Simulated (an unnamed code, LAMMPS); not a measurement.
**Glassy 64SiO2-9Al2O3-23Na2O-4Cr2O3 (mol %) (182 atoms): cost and accuracy of settings**

Aim: see how far forces, energy, pressure and gap of glassy 64SiO2-9Al2O3-23Na2O-4Cr2O3 (mol %) (182 atoms) move when the settings change, and what each change costs. A setting counts as converged where the r.m.s. difference of forces stays under 1 % of the r.m.s. force.

Calculated with the unnamed code; Kohn-Sham DFT, PBE, PAW (set soft_2), plane waves.

**1. The structure**

The cell holds 182 atoms: 36 Si, 10 Al, 26 Na, 4 Cr and 106 O. Its edges and angles: a = 13.296 Å, b = 13.296 Å, c = 13.296 Å, α = 90.0°, β = 90.0°, γ = 90.0°. 182 atoms (36 Si, 10 Al, 26 Na, 4 Cr, 106 O) placed at random at 2.56 g/cm³, melted at 4000 K for 10 ps at fixed volume with the Morse and Coulomb pair potential with partial charges (Pedone, Malavasi, Menziani, Cormack and Segre, J. Phys. Chem. B 110, 11780 (2006)). Quenched from 4000 K to 300 K at 50 K/ps and fixed volume, held 10 ps at zero pressure.

Before any run, some limits are plain. The quench rate of 50 K/ps is many orders above laboratory rates, so the cell is likely richer in defects and strain than a real sample. The network of bonds at the start is that of the classical potential that made the cell, and needn't be the one that DFT or experiment would give. Without a Hubbard term or exact exchange, open shells on Cr are likely too delocalised. Sampling is at Γ alone, for a cell whose shortest periodic width is 13 Å.

**2. The classical run that made the cell**

A classical potential makes the cell.

This step: classical MD, Morse and Coulomb pair potential with partial charges (Pedone, Malavasi, Menziani, Cormack and Segre, J. Phys. Chem. B 110, 11780 (2006)) (LAMMPS 22 Jul 2025 - Update 4).

The input, in.lmp:

```
# melt-quench of Si36Al10Na26Cr4O106
units metal
atom_style charge
boundary p p p
region box block 0 13.4787 0 13.4787 0 13.4787
create_box 5 box
mass 1 28.0850   # Si
mass 2 26.9815   # Al
mass 3 22.9898   # Na
mass 4 51.9961   # Cr
mass 5 15.9990   # O
create_atoms 1 random 36 410327 NULL overlap 1.5 maxtry 2000
create_atoms 2 random 10 410334 NULL overlap 1.5 maxtry 2000
create_atoms 3 random 26 410341 NULL overlap 1.5 maxtry 2000
create_atoms 4 random 4 410348 NULL overlap 1.5 maxtry 2000
create_atoms 5 random 106 410355 NULL overlap 1.5 maxtry 2000
pair_style hybrid/overlay pedone 5.5 coul/long 8.0
pair_coeff * * coul/long
pair_coeff 1 5 pedone 0.340554 2.006700 2.100000 1   # Si-O
pair_coeff 2 5 pedone 0.361581 1.900442 2.164818 0.9   # Al-O
pair_coeff 3 5 pedone 0.023363 1.763867 3.006315 5   # Na-O
pair_coeff 4 5 pedone 0.399561 1.785079 2.340810 1   # Cr-O
pair_coeff 5 5 pedone 0.042395 1.379316 3.618701 22   # O-O
set type 1 charge 2.4
set type 2 charge 1.8
set type 3 charge 0.6
set type 4 charge 1.8
set type 5 charge -1.2
kspace_style pppm 1.0e-4
neigh_modify delay 0 every 1 check yes
thermo_style custom step time temp pe press density
thermo_modify norm yes
timestep 0.002
thermo 100
# [... 15 lines left out ...]
fix md all nvt temp 4000 300 0.2
run 37000 post no
unfix md
thermo 1666
fix md all npt temp 300 300 0.2 iso 0 0 2
run 5000 post no
unfix md
write_dump all custom glass.dump id type xs ys zs modify sort id
```

Started as:

```sh
lmp -in in.lmp -log none -nocite
```

Numbers of over 12 decimals in the logs are rounded to 6 here.

What it wrote:

```text
LAMMPS (22 Jul 2025 - Update 4)
Created orthogonal box = (0 0 0) to (13.4787 13.4787 13.4787)
Created 36 atoms
Created 10 atoms
Created 26 atoms
Created 4 atoms
Created 106 atoms
PPPM initialization ...
  G vector (1/distance) = 0.38341987
  grid = 15 15 15
  estimated relative force accuracy = 5.0935365e-05
   Step          Time           Temp          PotEng         Press         Density
         0   0              0             -2.9627222      486340.54      2.5649719
        94   0.188          0             -13.772638     -19853.228      2.5649719
Loop for 94 steps with 182 atoms
Minimization stats:
[... 18 lines left out ...]
[... 1 line left out ...]
Loop for 5000 steps with 182 atoms
   Step          Time           Temp          PotEng         Press         Density
[... 12 lines left out ...]
Loop for 37000 steps with 182 atoms
   Step          Time           Temp          PotEng         Press         Density
[... 1 line left out ...]
     43316   86.632         263.4278      -13.918166     -13205.987      2.646681
     44982   89.964         313.39706     -13.918593     -1157.292       2.6591388
     46648   93.296         303.2482      -13.915212     -1797.6686      2.6871753
     48000   96             327.61326     -13.917539     -1206.1404      2.6720158
Loop for 5000 steps with 182 atoms
```

**3. Plane-wave single point**

The first run fixes the reference, at a cutoff of 420 eV.

The input, input.yaml:

```yaml
crystal:
  lattice:
    - [13.29625, 0.0, 0.0]
    - [0.0, 13.29625, 0.0]
    - [0.0, 0.0, 13.29625]
  atoms:
    - { symbol: Si, position: [0.61238, 0.97756, 0.5456] }
    - { symbol: Si, position: [0.29499, 0.3737, 0.02148] }
    - { symbol: Si, position: [0.17007, 0.199, 0.99135] }
    - { symbol: Si, position: [0.00949, 0.10119, 0.15424] }
    - { symbol: Si, position: [0.5034, 0.88138, 0.20018] }
    - { symbol: Si, position: [0.84862, 0.40212, 0.5985] }
    - { symbol: Si, position: [0.01976, 0.33263, 0.85607] }
    - { symbol: Si, position: [0.88022, 0.60368, 0.49359] }
    - { symbol: Si, position: [0.70561, 0.26416, 0.47103] }
    - { symbol: Si, position: [0.98742, 0.23766, 0.52486] }
    - { symbol: Si, position: [0.99812, 0.74529, 0.78418] }
    - { symbol: Si, position: [0.10792, 0.57548, 0.48497] }
    - { symbol: Si, position: [0.85375, 0.90019, 0.23613] }
    - { symbol: Si, position: [0.34261, 0.44968, 0.8087] }
    - { symbol: Si, position: [0.82137, 0.49139, 0.2872] }
    - { symbol: Si, position: [0.9186, 0.00454, 0.96107] }
    - { symbol: Si, position: [0.83769, 0.78354, 0.9439] }
    - { symbol: Si, position: [0.69077, 0.9842, 0.11165] }
    - { symbol: Si, position: [0.1522, 0.94932, 0.27882] }
    - { symbol: Si, position: [0.15788, 0.447, 0.68791] }
    - { symbol: Si, position: [0.25516, 0.03206, 0.70699] }
    - { symbol: Si, position: [0.2074, 0.57938, 0.10414] }
    - { symbol: Si, position: [0.57354, 0.59623, 0.65638] }
    - { symbol: Si, position: [0.40304, 0.83616, 0.87749] }
    - { symbol: Si, position: [0.48522, 0.99678, 0.73835] }
    - { symbol: Si, position: [0.12736, 0.91815, 0.87692] }
    - { symbol: Si, position: [0.45289, 0.49353, 0.47759] }
    - { symbol: Si, position: [0.40068, 0.67451, 0.19415] }
    - { symbol: Si, position: [0.88518, 0.88701, 0.64512] }
    - { symbol: Si, position: [0.68057, 0.76111, 0.29105] }
    - { symbol: Si, position: [0.6872, 0.40823, 0.76669] }
    - { symbol: Si, position: [0.83408, 0.19069, 0.84489] }
    [... 144 atom lines left out ...]
    - { symbol: O, position: [0.23758, 0.11268, 0.95329] }
    - { symbol: O, position: [0.07756, 0.81117, 0.85287] }
    - { symbol: O, position: [0.81688, 0.69688, 0.51765] }
    - { symbol: O, position: [0.9828, 0.41622, 0.92575] }
    - { symbol: O, position: [0.23959, 0.49387, 0.76487] }
    - { symbol: O, position: [0.38881, 0.15852, 0.27382] }
magnetization:
  spin_polarized: true
kpoints:
  mp_grid: { grid: [1, 1, 1] }
hamiltonian:
  xc: pbe
scf:
  occupations: { method: fermi_dirac, width: 0.025 }
output:
  forces: true
  stress: true
  populations: intrinsic
  dos:
    method: { smearing: { sigma: 0.1 } }
    de: 0.1
    projected: { site_lists: { Al: [Al], Cr: [Cr], Na: [Na], O: [O], Si: [Si] } }
  eigenvalues: true
  write_density: true
  write_potential: true
  volumetric_format: npy
```

Started as:

```sh
dft run input.yaml --threads 8 --pin off --max-ram 15872MiB --backend cpu --events-out ev --progress --plain --runs-dir out
```

What it wrote:

```text
Engine: dft, aarch64-unknown-linux-gnu
Pseudopotentials: kind: paw
Pseudopotential: Si, paw, valence charge 4, recommended cutoff 420 eV (normal), Si.paw
Pseudopotential: Al, paw, valence charge 3, recommended cutoff 420 eV (normal), Al.paw
Pseudopotential: Na, paw, valence charge 9, recommended cutoff 420 eV (normal), Na.paw
Pseudopotential: Cr, paw, valence charge 14, recommended cutoff 420 eV (normal), Cr.paw
Pseudopotential: O, paw, valence charge 6, recommended cutoff 420 eV (normal), O.paw
[... 5 lines on functional and potentials left out ...]
Crystal: 182 atoms, lattice volume = 2350.648 Å³
Basis set: ecut = 420 eV, 45961 PW (Γ), exchange–correlation on 180×180×180 points (8 copies of the dense FFT grid, shifted against one another)
Bands: 738, of which v1, the nominal top of the filled ones, is band 550 counted from 1 (549 counted from 0)
Symmetry: 1 space group operations
Space group: P1 (ITA 1), of the structure as read, at distance tolerance 1.3e-4 Å
Magnetic group: BNS 1.1 (UNI 1), of the structure as read, at distance tolerance 1.3e-4 Å
k-points: 1
[... 11 lines on functional and potentials left out ...]
Initial density: superposition of atomic densities (chi_scale 0.1, normalization cell, long waves 95 % of neutral atoms (reshape's long-wave potential 1.95 eV rms, cloud 2.32 Å wide))
Starting moments: Σ|m| = 12 μB on 4 of 182 sites
Starting magnetic order: compensated ferrimagnet; no operation exchanges its spin sublattices
Initial wavefunctions: pseudopotential atomic-orbital guess
Functional: x = pbe(κ = 0.804, μ = 0.219515), c = pbe(β = 0.066725)
SCF iter   1: F=—  HF=-140834.185239 eV  |F-HF|=—  |Δ(HF+E_count)|=         —  Δρ=5.48e-2 (↑5.38e-2 ↓5.48e-2)  dr2=2.81e2  dr2_m=2.01e0  M=-0.797 μB ∫|m|=13.356 μB  β_m=0.30  ethr=3.10e-3  ⟨swp⟩=6.0  Hψ=5648  notcnv=0  defer=325
preconditioner: auto → Kerker (q_TF=auto, 2.404 Å⁻¹)  [metal: Δε(μ)=0.016 eV  Ē_g=15.704 eV  σ=0.025 eV  W_gap=0.16  n_scr=514 (ndim 8)  ℏωp=22.5 eV  f_vac=0.028  D(μ)=21.35/eV (n_scr^D=80)]
spin=Collinear: Kerker preconditioning applied to the charge; magnetization (m = ρ↑ − ρ↓) channel mixes plain (no charge-response kernel on spin).
SCF iter   2: F=—  HF=-140785.494714 eV  |F-HF|=—  |Δ(HF+E_count)|=    4.87e1  Δρ=3.86e-2 (↑3.82e-2 ↓3.86e-2)  dr2=1.48e2  dr2_m=4.37e0  M=0.186 μB ∫|m|=12.940 μB  β_m=0.30  ethr=3.10e-3  ⟨swp⟩=3.0  Hψ=2829  notcnv=0  defer=357
preconditioner: auto → Resta (q_TF=auto, 2.404 Å⁻¹)  ε∞=3.1  [insulator: Δε(μ)=0.103 eV  Ē_g=15.362 eV  σ=0.025 eV  W_gap=0.77  n_scr=514 (ndim 8)  ℏωp=22.5 eV  f_vac=0.028  D(μ)=10.01/eV (n_scr^D=26)  ε∞_Penn≈3.1]
spin=Collinear: Resta preconditioning applied to the charge; magnetization (m = ρ↑ − ρ↓) channel mixes plain (no charge-response kernel on spin).
spin-set hold released at iteration 2 (site moments show no strong build): the magnetisation degrees of freedom join the quasi-Newton model from the next iteration; the mixer history was kept
SCF iter   3: F=—  HF=-140776.951442 eV  |F-HF|=—  |Δ(HF+E_count)|=    8.54e0  Δρ=5.94e-2 (↑5.94e-2 ↓5.18e-2)  dr2=3.76e2  dr2_m=1.84e1  M=1.842 μB ∫|m|=8.995 μB  β_m=0.28  ethr=3.10e-3  ⟨swp⟩=3.0  Hψ=2823  notcnv=0  defer=358
SCF iter   4: F=—  HF=-140755.783160 eV  |F-HF|=—  |Δ(HF+E_count)|=    2.12e1  Δρ=3.48e-2 (↑2.01e-2 ↓3.48e-2)  dr2=8.52e1  dr2_m=4.69e0  M=2.277 μB ∫|m|=12.678 μB  β_m=0.32  ethr=3.10e-3  ⟨swp⟩=3.0  Hψ=3387  notcnv=0  defer=356
SCF iter   5: F=—  HF=-140761.503089 eV  |F-HF|=—  |Δ(HF+E_count)|=    5.72e0  Δρ=5.40e-2 (↑5.40e-2 ↓3.23e-2)  dr2=2.49e2  dr2_m=1.16e1  M=0.147 μB ∫|m|=8.821 μB  β_m=0.24  ethr=3.10e-3  ⟨swp⟩=3.0  Hψ=2831  notcnv=0  defer=356  recentre
SCF iter   6: F=—  HF=-140751.288068 eV  |F-HF|=—  |Δ(HF+E_count)|=    1.02e1  Δρ=2.85e-2 (↑1.53e-2 ↓2.85e-2)  dr2=6.18e1  dr2_m=2.95e0  M=2.268 μB ∫|m|=12.484 μB  β_m=0.18  ethr=3.10e-3  ⟨swp⟩=3.0  Hψ=2828  notcnv=0  defer=355
SCF iter   7: F=—  HF=-140747.972845 eV  |F-HF|=—  |Δ(HF+E_count)|=    3.32e0  Δρ=1.26e-2 (↑1.26e-2 ↓9.73e-3)  dr2=6.14e0  dr2_m=1.68e0  M=-0.119 μB ∫|m|=12.539 μB  β_m=0.28  ethr=3.10e-3  ⟨swp⟩=2.0  Hψ=2232  notcnv=0  defer=360
SCF iter   8: F=—  HF=-140747.732853 eV  |F-HF|=—  |Δ(HF+E_count)|=   2.40e-1  Δρ=1.00e-2 (↑9.37e-3 ↓1.00e-2)  dr2=2.54e0  dr2_m=1.54e0  M=-0.000 μB ∫|m|=12.569 μB  β_m=0.64  ethr=5.58e-4  ⟨swp⟩=3.0  Hψ=1137  notcnv=0  defer=360
SCF iter   9: F=—  HF=-140750.550251 eV  |F-HF|=—  |Δ(HF+E_count)|=    2.82e0  Δρ=2.33e-2 (↑2.11e-2 ↓2.33e-2)  dr2=4.83e1  dr2_m=4.74e0  M=-4.000 μB ∫|m|=12.946 μB  β_m=0.40  ethr=2.31e-4  ⟨swp⟩=3.0  Hψ=2831  notcnv=0  defer=359  recentre
SCF iter  10: F=—  HF=-140748.340222 eV  |F-HF|=—  |Δ(HF+E_count)|=    2.21e0  Δρ=9.46e-3 (↑9.46e-3 ↓7.49e-3)  dr2=4.09e0  dr2_m=9.74e-1  M=0.003 μB ∫|m|=12.635 μB  β_m=0.34  ethr=2.31e-4  ⟨swp⟩=3.0  Hψ=2838  notcnv=0  defer=355
[...]
SCF iter  17: F=—  HF=-140748.434147 eV  |F-HF|=—  |Δ(HF+E_count)|=   2.45e-3  Δρ=2.56e-4 (↑2.56e-4 ↓1.89e-4)  dr2=3.02e-3  dr2_m=5.34e-4  M=0.010 μB ∫|m|=12.671 μB  β_m=0.44  ethr=1.54e-6  ⟨swp⟩=3.0  Hψ=2226  notcnv=0  defer=363
SCF iter  18: F=—  HF=-140748.433967 eV  |F-HF|=—  |Δ(HF+E_count)|=   1.80e-4  Δρ=1.71e-4 (↑1.71e-4 ↓9.80e-5)  dr2=1.32e-3  dr2_m=2.26e-4  M=0.009 μB ∫|m|=12.672 μB  β_m=0.50  ethr=2.75e-7  ⟨swp⟩=2.0  Hψ=2511  notcnv=0  defer=363
SCF iter  19: F=—  HF=-140748.433830 eV  |F-HF|=—  |Δ(HF+E_count)|=   1.37e-4  Δρ=6.35e-5 (↑6.35e-5 ↓5.69e-5)  dr2=2.72e-4  dr2_m=2.02e-5  M=0.016 μB ∫|m|=12.669 μB  β_m=0.49  ethr=1.20e-7  ⟨swp⟩=2.0  Hψ=2215  notcnv=0  defer=363
SCF iter  20: F=—  HF=-140748.433767 eV  |F-HF|=—  |Δ(HF+E_count)|=   6.22e-5  Δρ=2.55e-5 (↑2.55e-5 ↓1.92e-5)  dr2=3.18e-5  dr2_m=4.99e-6  M=0.013 μB ∫|m|=12.670 μB  β_m=0.56  ethr=2.47e-8  ⟨swp⟩=2.0  Hψ=2210  notcnv=0  defer=363
SCF iter  21: F=—  HF=-140748.435236 eV  |F-HF|=—  |Δ(HF+E_count)|=   1.47e-3  Δρ=1.27e-5 (↑1.25e-5 ↓1.27e-5)  dr2=9.11e-6  dr2_m=8.46e-7  M=0.014 μB ∫|m|=12.670 μB  β_m=0.55  ethr=2.89e-9  ⟨swp⟩=2.0  Hψ=2394  notcnv=0  defer=363
SCF iter  22: F=—  HF=-140748.435236 eV  |F-HF|=—  |Δ(HF+E_count)|=   7.46e-7  Δρ=1.13e-5 (↑1.13e-5 ↓6.04e-6)  dr2=5.72e-6  dr2_m=5.40e-7  M=0.014 μB ∫|m|=12.670 μB  β_m=0.54  ethr=8.28e-10  ⟨swp⟩=2.0  Hψ=2392  notcnv=0  defer=364
SCF iter  23: F=—  HF=-140748.435237 eV  |F-HF|=—  |Δ(HF+E_count)|=   3.69e-7  Δρ=5.91e-6 (↑5.89e-6 ↓5.91e-6)  dr2=2.42e-6  dr2_m=2.36e-7  M=0.014 μB ∫|m|=12.670 μB  β_m=0.52  ethr=5.20e-10  ⟨swp⟩=2.0  Hψ=2213  notcnv=0  defer=364
SCF iter  24: F=—  HF=-140748.435237 eV  |F-HF|=—  |Δ(HF+E_count)|=   1.43e-7  Δρ=4.06e-6 (↑3.92e-6 ↓4.06e-6)  dr2=1.23e-6  dr2_m=8.60e-8  M=0.014 μB ∫|m|=12.670 μB  β_m=0.45  ethr=2.20e-10  ⟨swp⟩=2.0  Hψ=2211  notcnv=0  defer=364
SCF iter  25: F=—  HF=-140748.435237 eV  |F-HF|=—  |Δ(HF+E_count)|=   3.23e-8  Δρ=2.13e-6 (↑2.13e-6 ↓1.87e-6)  dr2=1.66e-7  dr2_m=3.94e-8  M=0.014 μB ∫|m|=12.671 μB  β_m=0.51  ethr=1.12e-10  ⟨swp⟩=2.0  Hψ=2211  notcnv=0  defer=364
SCF iter  26: F=-140748.435237 eV  HF=-140748.435237 eV  |F-HF|=1.98e-8  |Δ(HF+E_count)|=   5.13e-8  Δρ=1.28e-6 (↑1.28e-6 ↓7.81e-7)  dr2=4.37e-8  dr2_m=9.84e-9  M=0.014 μB ∫|m|=12.671 μB  ethr=9.09e-12  ⟨swp⟩=19.0  Hψ=12214  notcnv=0
SCF 1 converged in 26 iterations: F = -140748.435237 eV  dr2 = 4.37e-8
  greatest PAW one-centre occupation: 1.000 electrons in one spin orbital (limit 2), on the Cr atom at site 74 (counted from 0), in its partial waves of l = 0
SCF converged after 26 iterations
Magnetization: 0.0138 μB (550.0069 up, 549.9931 down)
Absolute magnetization: 12.7002 μB (∫|ρ↑−ρ↓|, with the PAW one-centre terms)
Spin contamination: 6.1040 ħ² per cell (⟨S²⟩ above its minimum at these occupations)
Per-site moments (μB) at R_I (Å): [(4.023906448145883e-6, 0.646096), (-2.163459111795391e-5, 0.627664), (1.2448841067330117e-7, 0.636256), (0.000747967, 0.641852), (4.1772453997140716e-5, 0.650078), [...]
Free energy (F): -140748.435237 eV
Harris-Foulkes:  -140748.435237 eV  (|F-HF|=1.98e-8)
Internal energy: -140748.433154 eV  (E = F + TS)
E sigma→0 (E₀):  -140748.434195 eV
Entropy (-TS):   -0.002083 eV (-0.011 meV/atom)
Fermi energy:    5.600376 eV
--- Per-component energies (eV) ---
  E_band       = -9358.662590
  E_kinetic    = 25355.345009
  E_local      = -95826.899059  (includes V_loc(G=0)·N_el)
  E_nonlocal   = 9410.840851
  E_hartree    = 35923.754420
  E_xc         = -11897.060885
  E_vxc        = -14123.995014  (∫ρ·V_xc dr)
  E_paw        = -51620.339952  (= ΣΔE_a)
  E_vpaw       = -6021.731347  (= ΣTr[D̂ρ^β])
  E_aug_tail   = 0.271075  (compensation charges beyond the density's cutoff)
  E_ewald      = -52094.344613
  E_smearing   = -0.002083  (= −TS)
  E_closure    = -0.000000  (closes the sum)
  Σ components = -140748.435237   (vs F -140748.435237, Δ=0.00e0)
--- Forces (eV/Å), atoms counted from 1 ---
  atom   1  Si     2.98222080    -0.54842524    -2.93363798
  atom   2  Si     3.54268236     3.67881092    -2.64325085
  atom   3  Si    -4.41349260    -0.60019448     1.20199699
  atom   4  Si    -1.44166993     0.64421907    -1.33880081
  atom   5  Si     2.01738358    -1.53932532     1.08401011
  atom   6  Si    -1.10395991    -2.38476721    -1.20020066
  atom   7  Si     2.43330212    -1.05969644    -1.03904487
  atom   8  Si    -1.54651974    -3.61435877    -0.58927858
  atom   9  Si     1.98191542    -1.11297331    -2.13432001
  atom  10  Si    -3.29302720     1.81563150     0.21642350
  atom  11  Si    -0.33843680     1.02539228     0.31075646
  atom  12  Si     2.06082835    -1.54456905    -0.54219957
  atom  13  Si    -1.90525615    -2.90844717     0.44637473
  atom  14  Si    -0.34077711    -0.67693550     2.53801408
[...]
atom 181  O     -1.39859538     2.15213646    -0.17971742
  atom 182  O      0.77834862     1.32804774     0.88471784
  max |Σ_I F_I| component: 1.22e-4 eV/Å
--- Stress (GPa, compression-positive) ---
        7.932226       0.481039       0.535959
        0.481036       7.355868       0.131618
        0.535952       0.131619       5.931658
  P = ⅓ Tr σ = 7.0733 GPa (70.733 kbar)
--- Band table (eV) ---
  k-point 0 ↑: bands = ["-68.1272", "-68.0891", "-64.8323", "-64.6865", [... 722 levels ...], "14.6558", "14.6746", "14.7097", "14.7318", "14.7656", "14.7716", "14.7926", "14.8360", "14.8896", "14.9163", "14.9363", "14.9516"]
  k-point 0 ↓: bands = ["-67.8062", "-67.5743", "-65.2079", "-65.1544", [... 722 levels ...], "14.6541", "14.6714", "14.6990", "14.7336", "14.7687", "14.7833", "14.7947", "14.8338", "14.8910", "14.9123", "14.9497", "14.9687"]
--- intrinsic populations: 182 sites ---
  site symbol       q [e]    m [muB]
     0     Si      2.3885    -0.0003
     1     Si      2.2305    -0.0000
     2     Si      2.2452     0.0000
[...]
181      O      7.0784    -0.0003
  spilling = 0.000000 (of n_electrons = 1100.000000)
```

Wall time 3.1 min (8 threads of Arm Neoverse V2, shared host); peak memory 7.7 GiB.

Reading the cycles: dr2 is the Hartree energy of the density residual (eV), the measure of convergence; HF is the Harris–Foulkes estimate of the energy, which meets the free energy F at convergence.

The program notes that the stability of the SCF solution was not settled.

The run gave:

- free energy: -140748.4352 eV
- free energy per atom: -773.3431 eV/atom
- SCF cycles: 26
- pressure: 7.073 GPa
- r.m.s. force component: 1.327 eV/Å
- longest force: 6.917 eV/Å
- Fermi energy: 5.6 eV
- gap (highest filled to lowest empty level): 0.2485 eV
- total moment: 0.01382 μB
- absolute moment: 12.7 μB

The r.m.s. force component of 1.3 eV/Å and the pressure of 7.1 GPa set the scale for the differences below.

(Part 1 of 3 ends here.)

[Logs are printed without paths, hosts, clocks, repeated set-up lines and the standing remarks that a program may print on its own settings, such as how far it seeks lower states.]

[Hosts, paths, dates, database ids (printed as entryN), source tags and the programs' standing remarks are cut or masked in the printed files.]
